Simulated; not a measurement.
# Cost against accuracy in the optics of ZnSe (Stilleite)

How far do the settings move the optical read-outs of ZnSe (Stilleite)?

Main program and level: unnamed code; DFT, PBE, plane-wave PAW, default files, scalar-relativistic, independent-particle optical response without local fields.

## Step 1: Starting point

It takes space group F-43m (No. 216, cubic). The conventional cell has a = 5.668 Å, b = 5.668 Å, c = 5.668 Å, α = 90.00°, β = 90.00°, γ = 90.00°. Nearest to Se lie 4 Zn at 2.45 Å. Nearest to Zn lie 4 Se at 2.45 Å. Farther neighbours and most contacts between anions are not listed.

## Step 2: Spectrum

The spectrum is a sum over vertical transitions between filled and empty bands at the fixed density, so many empty bands are needed.

The input, input.yaml:

```yaml
crystal:
  lattice:
    - [0.0, 2.8338, 2.8338]
    - [2.8338, 0.0, 2.8338]
    - [2.8338, 2.8338, 0.0]
  atoms:
    - { symbol: Se, position: [0.75, 0.75, 0.75] }
    - { symbol: Zn, position: [0.0, 0.0, 0.0] }
kpoints:
  mp_grid: { grid: [7, 7, 7] }
scf:
  occupations: { method: fixed }
hamiltonian:
  xc: pbe
  pseudopotentials: { kind: paw }
output:
  optics:
    e_range: [0, 14]
    de: 0.05
    sigma: 0.1
    nscf_kmesh: { grid: [8, 8, 8] }
    bands: { spectra_wanted_up_to: 14 }
```

Launch:

```bash
$ dft run input.yaml --threads 4 --pin off --max-ram 8192MiB --backend cpu --events-out ev --progress --plain --runs-dir out
```

Numbers of over 12 decimals in the logs are rounded to 6 here.

What it wrote:

```text
[...]
Crystal: 2 atoms, lattice volume = 45.513 Å³
Basis set: ecut = 420 eV, 893 PW (Γ)
Bands: 18, of which v1, the nominal top of the filled ones, is band 14 counted from 1 (13 counted from 0)
[...]
Space group: F-43m (ITA 216), of the structure as read, at distance tolerance 3.6e-5 Å
k-points: 20 of 343 (time reversal used)
[...]
preconditioner: auto → none  [insulator: Δε(μ)=1.281 eV  Ē_g=11.914 eV  n_scr=14 (ndim 8)  ℏωp=23.4 eV  f_vac=0.121  ε∞_Penn≈4.8]
[...]
SCF 1 converged in 9 iterations: F = -8789.524996 eV  dr2 = 3.36e-13
[...]
SCF converged after 9 iterations
Free energy (F): -8789.524996 eV
[...]
Fermi energy:    6.779393 eV
[...]
(head of the table of spectra)
# eps_inf(xx yy zz) = 7.654807 7.654807 7.654807
# eps_inf_bands = all
# eps_inf_summed_bands(xx yy zz) = 7.571407 7.571407 7.571407
# eps_inf_completed(xx yy zz) = 7.654807 7.654807 7.654807
# k_sum = mesh_cells
# eps2_relative_error = 0.0019
# eps_inf_relative_error = 0.0037
# f_sum_n_eff(xx yy zz) = 9.638251 9.638251 9.638251 of n_electrons = 28.000000
# f_sum_n_eff_momentum_only(xx yy zz) = 8.564372 8.564372 8.564372
# n_bands = 30
# n_bands_set_by = photon_energy
# valid_up_to_ev = 23.839522
# evaluated_top_ev = 75.350000
# all_electron_strengths = true
# band_completion = completed
# lanczos_steps = 8
# wanted_up_to_ev = 14.000000
# change_inside_cells = 0.0002 (estimated)
```

Run time: 5.5 s. Hardware: 4 threads of Arm Neoverse V2, shared host; peak memory 0.62 GiB; 20 s of CPU time.

Read-outs, printed or worked out from the files:

| Quantity | Value |
| --- | --- |
| electronic dielectric constant ε∞, mean over x, y and z (by symmetry where fewer were run) | 7.655 |
| absorption onset, first axis (α over 10⁴ cm⁻¹, or the direct gap if that lies higher) | 1.345 eV |
| main peak of Im epsilon, first axis | 5.385 eV |
| photocurrent from vertical transitions in a film 500 nm thick on a perfect mirror (two passes), AM1.5G, no front reflection, all carriers collected | 33.67 mA/cm² |
| least direct gap on the mesh | 1.288 eV |
| bands summed | 30 |
| spectra valid up to | 23.84 eV |
| program's estimate of the k-sum error in Im epsilon | 0.19 % |
| electrons in the f-sum | 9.638 |

The Im ε, any direction has structure finer than the step of the table below, so its rows give means over 0.5 eV, whole bins alone (the curve runs from 0 to 14 eV). Peaks (eV: height): 5.40: 23.6, 6.95: 10.3.

Im ε, any direction against photon energy; means over each step:

```
photon energy (eV)  Im ε, any direction
               0.5                    0
               1.0               0.0105
               1.5                0.780
               2.0                 1.37
               2.5                 1.82
               3.0                 2.82
               3.5                 7.28
               4.0                 6.93
               4.5                 6.14
               5.0                 8.22
               5.5                 17.7
               6.0                 9.09
               6.5                 6.28
               7.0                 8.72
               7.5                 7.03
               8.0                 4.96
               8.5                 3.77
               9.0                 2.71
               9.5                 2.15
              10.0                 2.33
              10.5                 1.92
              11.0                 1.36
              11.5                 1.33
              12.0                 1.22
              12.5                0.949
              13.0                0.894
              13.5                0.771
```

## Step 3: Scissors of 0.4 eV

A scissors shift moves all empty bands up rigidly, as a cheap stand-in for the quasiparticle correction.

input.yaml: that of step 2 with these lines changed.

```diff
@@ -20,2 +20,3 @@
     sigma: 0.1
+    scissors: 0.4
     nscf_kmesh: { grid: [8, 8, 8] }
```

What it wrote:

```text
[...]
Crystal: 2 atoms, lattice volume = 45.513 Å³
Basis set: ecut = 420 eV, 893 PW (Γ)
Bands: 18, of which v1, the nominal top of the filled ones, is band 14 counted from 1 (13 counted from 0)
[...]
k-points: 20 of 343 (time reversal used)
[...]
SCF 1 converged in 9 iterations: F = -8789.524996 eV  dr2 = 3.36e-13
[...]
SCF converged after 9 iterations
Free energy (F): -8789.524996 eV
[...]
Fermi energy:    6.779393 eV
[...]
(head of the table of spectra)
# eps_inf(xx yy zz) = 7.133533 7.133533 7.133533
# eps_inf_bands = all
# eps_inf_summed_bands(xx yy zz) = 7.047333 7.047333 7.047333
# eps_inf_completed(xx yy zz) = 7.133533 7.133533 7.133533
# k_sum = mesh_cells
# eps2_relative_error = 0.0019
# eps_inf_relative_error = 0.0038
# f_sum_n_eff(xx yy zz) = 9.514125 9.514125 9.514125 of n_electrons = 28.000000
# f_sum_n_eff_momentum_only(xx yy zz) = 8.487705 8.487705 8.487705
# n_bands = 29
# n_bands_set_by = photon_energy
# valid_up_to_ev = 23.208883
# evaluated_top_ev = 75.650000
# all_electron_strengths = true
# band_completion = completed
# lanczos_steps = 8
# wanted_up_to_ev = 14.000000
# change_inside_cells = 0.0002 (estimated)
```

Wall time 5.4 s (4 threads); peak memory 0.61 GiB.

Numbers from this step:

```
electronic dielectric constant ε∞, mean over x, y and z (by symmetry where fewer were run)                                                          : 7.134
absorption onset, first axis (α over 10⁴ cm⁻¹, or the direct gap if that lies higher)                                                               : 1.717 eV
main peak of Im epsilon, first axis                                                                                                                 : 5.785 eV
photocurrent from vertical transitions in a film 500 nm thick on a perfect mirror (two passes), AM1.5G, no front reflection, all carriers collected : 21.45 mA/cm²
least direct gap on the mesh                                                                                                                        : 1.688 eV
bands summed                                                                                                                                        : 29
spectra valid up to                                                                                                                                 : 23.21 eV
electrons in the f-sum                                                                                                                              : 9.514
```

The Im ε has structure finer than the step of the table below, so its rows give means over 0.5 eV, whole bins alone (the curve runs from 0 to 14 eV). Peaks (eV: height): base run 5.40: 23.6, 6.95: 10.3; scissors of 0.4 eV 5.80: 23.6, 7.35: 10.3.

The runs together. The Im ε by photon energy; means over each step:

```
photon energy (eV)  base run  scissors of 0.4 eV
               0.5         0                   0
               1.0    0.0105                   0
               1.5     0.780              0.0665
               2.0      1.37               0.965
               2.5      1.82                1.45
               3.0      2.82                1.94
               3.5      7.28                3.36
               4.0      6.93                7.78
               4.5      6.14                6.69
               5.0      8.22                6.13
               5.5      17.7                10.9
               6.0      9.09                16.0
               6.5      6.28                8.12
               7.0      8.72                6.42
               7.5      7.03                8.88
               8.0      4.96                6.52
               8.5      3.77                4.66
               9.0      2.71                3.56
               9.5      2.15                2.54
              10.0      2.33                2.17
              10.5      1.92                2.30
              11.0      1.36                1.79
              11.5      1.33                1.33
              12.0      1.22                1.32
              12.5     0.949                1.17
              13.0     0.894               0.928
              13.5     0.771               0.882
```

ε∞ goes from 7.65 to 7.13, the least direct gap goes from 1.29 to 1.69 eV, the onset goes from 1.34 to 1.72 eV and the main peak goes from 5.38 to 5.78 eV, at about the same cost.

## Step 4: Scissors of 0.8 eV

The gap is opened by hand; the transitions move up and the static response falls.

input.yaml: that of step 3 with these lines changed.

```diff
@@ -20,3 +20,3 @@
     sigma: 0.1
-    scissors: 0.4
+    scissors: 0.8
     nscf_kmesh: { grid: [8, 8, 8] }
```

What it wrote:

```text
[...]
Crystal: 2 atoms, lattice volume = 45.513 Å³
Basis set: ecut = 420 eV, 893 PW (Γ)
Bands: 18, of which v1, the nominal top of the filled ones, is band 14 counted from 1 (13 counted from 0)
[...]
k-points: 20 of 343 (time reversal used)
[...]
SCF 1 converged in 9 iterations: F = -8789.524996 eV  dr2 = 3.36e-13
[...]
SCF converged after 9 iterations
Free energy (F): -8789.524996 eV
[...]
Fermi energy:    6.779393 eV
[...]
(head of the table of spectra)
# eps_inf(xx yy zz) = 6.702114 6.702114 6.702114
# eps_inf_bands = all
# eps_inf_summed_bands(xx yy zz) = 6.616558 6.616558 6.616558
# eps_inf_completed(xx yy zz) = 6.702114 6.702114 6.702114
# k_sum = mesh_cells
# eps2_relative_error = 0.0019
# eps_inf_relative_error = 0.0039
# f_sum_n_eff(xx yy zz) = 9.514125 9.514125 9.514125 of n_electrons = 28.000000
# f_sum_n_eff_momentum_only(xx yy zz) = 8.487705 8.487705 8.487705
# n_bands = 29
# n_bands_set_by = photon_energy
# valid_up_to_ev = 23.608883
# evaluated_top_ev = 76.050000
# all_electron_strengths = true
# band_completion = completed
# lanczos_steps = 7
# wanted_up_to_ev = 14.000000
# change_inside_cells = 0.0001 (estimated)
```

Wall time 5.3 s (4 threads); peak memory 0.61 GiB.

Numbers from this step:

* electronic dielectric constant ε∞, mean over x, y and z (by symmetry where fewer were run): 6.702
* absorption onset, first axis (α over 10⁴ cm⁻¹, or the direct gap if that lies higher): 2.100 eV
* main peak of Im epsilon, first axis: 6.185 eV
* photocurrent from vertical transitions in a film 500 nm thick on a perfect mirror (two passes), AM1.5G, no front reflection, all carriers collected: 12.10 mA/cm²
* least direct gap on the mesh: 2.088 eV
* spectra valid up to: 23.61 eV

The Im ε has structure finer than the step of the table below, so its rows give means over 0.5 eV, whole bins alone (the curve runs from 0 to 14 eV). Peaks (eV: height): base run 5.40: 23.6, 6.95: 10.3; scissors of 0.8 eV 6.20: 23.6, 7.75: 10.3.

The runs together. Im ε against photon energy; means over each step:

| photon energy (eV) | base run | scissors of 0.8 eV |
| --- | --- | --- |
| 0.5 | 0 | 0 |
| 1.0 | 0.0105 | 0 |
| 1.5 | 0.780 | 0 |
| 2.0 | 1.37 | 0.190 |
| 2.5 | 1.82 | 1.10 |
| 3.0 | 2.82 | 1.53 |
| 3.5 | 7.28 | 2.08 |
| 4.0 | 6.93 | 4.29 |
| 4.5 | 6.14 | 7.81 |
| 5.0 | 8.22 | 6.49 |
| 5.5 | 17.7 | 6.18 |
| 6.0 | 9.09 | 14.2 |
| 6.5 | 6.28 | 13.4 |
| 7.0 | 8.72 | 7.38 |
| 7.5 | 7.03 | 7.04 |
| 8.0 | 4.96 | 8.50 |
| 8.5 | 3.77 | 6.05 |
| 9.0 | 2.71 | 4.40 |
| 9.5 | 2.15 | 3.35 |
| 10.0 | 2.33 | 2.40 |
| 10.5 | 1.92 | 2.22 |
| 11.0 | 1.36 | 2.23 |
| 11.5 | 1.33 | 1.66 |
| 12.0 | 1.22 | 1.32 |
| 12.5 | 0.949 | 1.30 |
| 13.0 | 0.894 | 1.10 |
| 13.5 | 0.771 | 0.919 |

ε∞ goes from 7.65 to 6.70, the least direct gap goes from 1.29 to 2.09 eV, the onset goes from 1.34 to 2.10 eV and the main peak goes from 5.38 to 6.18 eV, at about the same cost.

## Step 5: Scissors of 1.2 eV

input.yaml: that of step 4 with these lines changed.

```diff
@@ -20,3 +20,3 @@
     sigma: 0.1
-    scissors: 0.8
+    scissors: 1.2
     nscf_kmesh: { grid: [8, 8, 8] }
```

What it wrote:

```text
[...]
Crystal: 2 atoms, lattice volume = 45.513 Å³
Basis set: ecut = 420 eV, 893 PW (Γ)
Bands: 18, of which v1, the nominal top of the filled ones, is band 14 counted from 1 (13 counted from 0)
[...]
k-points: 20 of 343 (time reversal used)
[...]
SCF 1 converged in 9 iterations: F = -8789.524996 eV  dr2 = 3.36e-13
[...]
SCF converged after 9 iterations
Free energy (F): -8789.524996 eV
[...]
Fermi energy:    6.779393 eV
[...]
(head of the table of spectra)
# eps_inf(xx yy zz) = 6.335962 6.335962 6.335962
# eps_inf_bands = all
# eps_inf_summed_bands(xx yy zz) = 6.247293 6.247293 6.247293
# eps_inf_completed(xx yy zz) = 6.335962 6.335962 6.335962
# k_sum = mesh_cells
# eps2_relative_error = 0.0019
# eps_inf_relative_error = 0.0038
# f_sum_n_eff(xx yy zz) = 9.381243 9.381243 9.381243 of n_electrons = 28.000000
# f_sum_n_eff_momentum_only(xx yy zz) = 8.404843 8.404843 8.404843
# n_bands = 28
# n_bands_set_by = photon_energy
# valid_up_to_ev = 21.723449
# evaluated_top_ev = 74.850000
# all_electron_strengths = true
# band_completion = completed
# lanczos_steps = 8
# wanted_up_to_ev = 14.000000
# change_inside_cells = 0.0001 (estimated)
```

The job ended after 5.2 s (4 threads; peak memory 0.61 GiB).

Numbers from this step:

* electronic dielectric constant ε∞, mean over x, y and z (by symmetry where fewer were run): 6.336
* absorption onset, first axis (α over 10⁴ cm⁻¹, or the direct gap if that lies higher): 2.488 eV
* main peak of Im epsilon, first axis: 6.585 eV
* photocurrent from vertical transitions in a film 500 nm thick on a perfect mirror (two passes), AM1.5G, no front reflection, all carriers collected: 6.081 mA/cm²
* least direct gap on the mesh: 2.488 eV
* bands summed: 28
* spectra valid up to: 21.72 eV
* electrons in the f-sum: 9.381

The Im ε has structure finer than the step of the table below, so its rows give means over 0.5 eV, whole bins alone (the curve runs from 0 to 14 eV). Peaks (eV: height): base run 5.40: 23.6, 6.95: 10.3; scissors of 1.2 eV 6.60: 23.6, 8.15: 10.3.

The runs together. Table of Im ε by photon energy; means over each step:

```csv
photon energy (eV),base run,scissors of 1.2 eV
0.5,0,0
1.0,0.0105,0
1.5,0.780,0
2.0,1.37,0
2.5,1.82,0.362
3.0,2.82,1.20
3.5,7.28,1.62
4.0,6.93,2.26
4.5,6.14,5.41
5.0,8.22,7.52
5.5,17.7,6.33
6.0,9.09,6.34
6.5,6.28,16.5
7.0,8.72,11.5
7.5,7.03,6.85
8.0,4.96,7.80
8.5,3.77,7.93
9.0,2.71,5.65
9.5,2.15,4.17
10.0,2.33,3.13
10.5,1.92,2.28
11.0,1.36,2.28
11.5,1.33,2.15
12.0,1.22,1.53
12.5,0.949,1.32
13.0,0.894,1.28
13.5,0.771,1.04
```

ε∞ goes from 7.65 to 6.34, the least direct gap goes from 1.29 to 2.49 eV, the onset goes from 1.34 to 2.49 eV and the main peak goes from 5.38 to 6.58 eV, at about the same cost.

## Step 6: Scissors of 1.6 eV

input.yaml: that of step 5 with these lines changed.

```diff
@@ -20,3 +20,3 @@
     sigma: 0.1
-    scissors: 1.2
+    scissors: 1.6
     nscf_kmesh: { grid: [8, 8, 8] }
```

What it wrote:

```text
[...]
Crystal: 2 atoms, lattice volume = 45.513 Å³
Basis set: ecut = 420 eV, 893 PW (Γ)
Bands: 18, of which v1, the nominal top of the filled ones, is band 14 counted from 1 (13 counted from 0)
[...]
k-points: 20 of 343 (time reversal used)
[...]
SCF 1 converged in 9 iterations: F = -8789.524996 eV  dr2 = 3.36e-13
[...]
SCF converged after 9 iterations
Free energy (F): -8789.524996 eV
[...]
Fermi energy:    6.779393 eV
[...]
(head of the table of spectra)
# eps_inf(xx yy zz) = 6.019985 6.019985 6.019985
# eps_inf_bands = all
# eps_inf_summed_bands(xx yy zz) = 5.931961 5.931961 5.931961
# eps_inf_completed(xx yy zz) = 6.019985 6.019985 6.019985
# k_sum = mesh_cells
# eps2_relative_error = 0.0019
# eps_inf_relative_error = 0.0040
# f_sum_n_eff(xx yy zz) = 9.381243 9.381243 9.381243 of n_electrons = 28.000000
# f_sum_n_eff_momentum_only(xx yy zz) = 8.404843 8.404843 8.404843
# n_bands = 28
# n_bands_set_by = photon_energy
# valid_up_to_ev = 22.123449
# evaluated_top_ev = 75.250000
# all_electron_strengths = true
# band_completion = completed
# lanczos_steps = 7
# wanted_up_to_ev = 14.000000
# change_inside_cells = 0.0001 (estimated)
```

Run time: 5.2 s. Hardware: 4 threads; peak memory 0.61 GiB.

Read-outs, printed or worked out from the files:

| Quantity | Value |
| --- | --- |
| electronic dielectric constant ε∞, mean over x, y and z (by symmetry where fewer were run) | 6.020 |
| absorption onset, first axis (α over 10⁴ cm⁻¹, or the direct gap if that lies higher) | 2.888 eV |
| main peak of Im epsilon, first axis | 6.985 eV |
| photocurrent from vertical transitions in a film 500 nm thick on a perfect mirror (two passes), AM1.5G, no front reflection, all carriers collected | 2.411 mA/cm² |
| least direct gap on the mesh | 2.888 eV |
| spectra valid up to | 22.12 eV |

The Im ε has structure finer than the step of the table below, so its rows give means over 0.5 eV, whole bins alone (the curve runs from 0 to 14 eV). Peaks (eV: height): base run 5.40: 23.6, 6.95: 10.3; scissors of 1.6 eV 7.00: 23.6, 8.55: 10.3.

The runs together. The Im ε by photon energy; means over each step:

```
photon energy (eV)  base run  scissors of 1.6 eV
               0.5         0                   0
               1.0    0.0105                   0
               1.5     0.780                   0
               2.0      1.37                   0
               2.5      1.82              4.7e-4
               3.0      2.82               0.564
               3.5      7.28                1.29
               4.0      6.93                1.71
               4.5      6.14                2.49
               5.0      8.22                6.45
               5.5      17.7                7.20
               6.0      9.09                6.21
               6.5      6.28                6.84
               7.0      8.72                17.7
               7.5      7.03                10.2
               8.0      4.96                6.47
               8.5      3.77                8.32
               9.0      2.71                7.48
               9.5      2.15                5.29
              10.0      2.33                3.97
              10.5      1.92                2.91
              11.0      1.36                2.19
              11.5      1.33                2.31
              12.0      1.22                2.04
              12.5     0.949                1.43
              13.0     0.894                1.33
              13.5     0.771                1.26
```

ε∞ goes from 7.65 to 6.02, the least direct gap goes from 1.29 to 2.89 eV, the onset goes from 1.34 to 2.89 eV and the main peak goes from 5.38 to 6.98 eV, at about the same cost.

(Part 1 of 2 ends here.)

[Logs are printed without paths, hosts, clocks, repeated set-up lines and the standing remarks that a program may print on its own settings, such as how far it seeks lower states.]

[Hosts, paths, dates, database ids (printed as entryN), source tags and the programs' standing remarks are cut or masked in the printed files.]
